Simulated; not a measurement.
GeAs (layers cut from the bulk crystal), computed twice by G0W0.

The cell holds 12 atoms: 6 As and 6 Ge. Cell: a = 3.777 Å, b = 11.104 Å, c = 33.400 Å, α = 90.0°, β = 90.0°, γ = 80.2°. It derives from GeAs. Vacuum lies along c.

```xyz
12
Lattice="3.7770 0.0015 0.0000 1.8826 10.9435 0.0000 0.0000 0.0000 33.4000" Properties=species:S:1:pos:R:3
As    1.8858    3.5465   14.1565
As    3.7718    6.9884   14.8267
As    3.7758    0.0957   14.9017
Ge    3.7734    4.5912   15.3513
Ge    1.8870    1.5387   15.5785
Ge    1.8835    7.3788   16.3777
Ge    1.8829    9.7442   17.0223
Ge    3.7738    4.6422   17.8215
Ge    1.8874    1.5898   18.0487
As    1.8850    6.0853   18.4983
As    3.7716   10.1361   18.5733
As    3.7750    2.6345   19.2435
```

The structure was relaxed with PBE-D3(BJ). The runs that relaxed it are not among those shown.

The first (start PBE, 4×2×1 mesh, 946 empty bands, screening to 45 eV, PAW set soft_1 files; 4 threads of Intel Xeon Platinum 8488C (Sapphire Rapids), shared host) gave, on its mesh: starting gap 1.48 eV, G0W0 gap 2.13 eV, mean of 1 + 4πα/V (set by the cell height) 3.30, 19 min.

The second gave: starting gap 1.48 eV, G0W0 gap 2.04 eV, mean of 1 + 4πα/V (set by the cell height) 3.34, 5.3 min.

What was changed in the input? Choose among start, files, mesh, bands and cutoff, frequency model or another key.

Changed: empty bands from 946 to 439 and screening cutoff (eV) from 45.0 to 27.0. The starting gap stayed, which rules out the functional and points to the GW step. Other changes could give like numbers; this is the one that was made.

Limits: not at the basis limit; coarse mesh for a sheet; no spin-orbit coupling.

[Paths, hosts, dates, memory and timing lines, banners, echoed tables and standing remarks are left out of the program output.]

[Logs are printed without paths, hosts, clocks, repeated set-up lines and the standing remarks that a program may print on its own settings, such as how far it seeks lower states.]

[Runs of the session that timed out or met a known fault of the program may be left out.]

[Cells called generated may have been cut or substituted from an entry of the Crystallography Open Database or the Materials Project.]

[Hosts, paths, dates, database ids (printed as entryN), source tags and the programs' standing remarks are cut or masked in the printed files.]
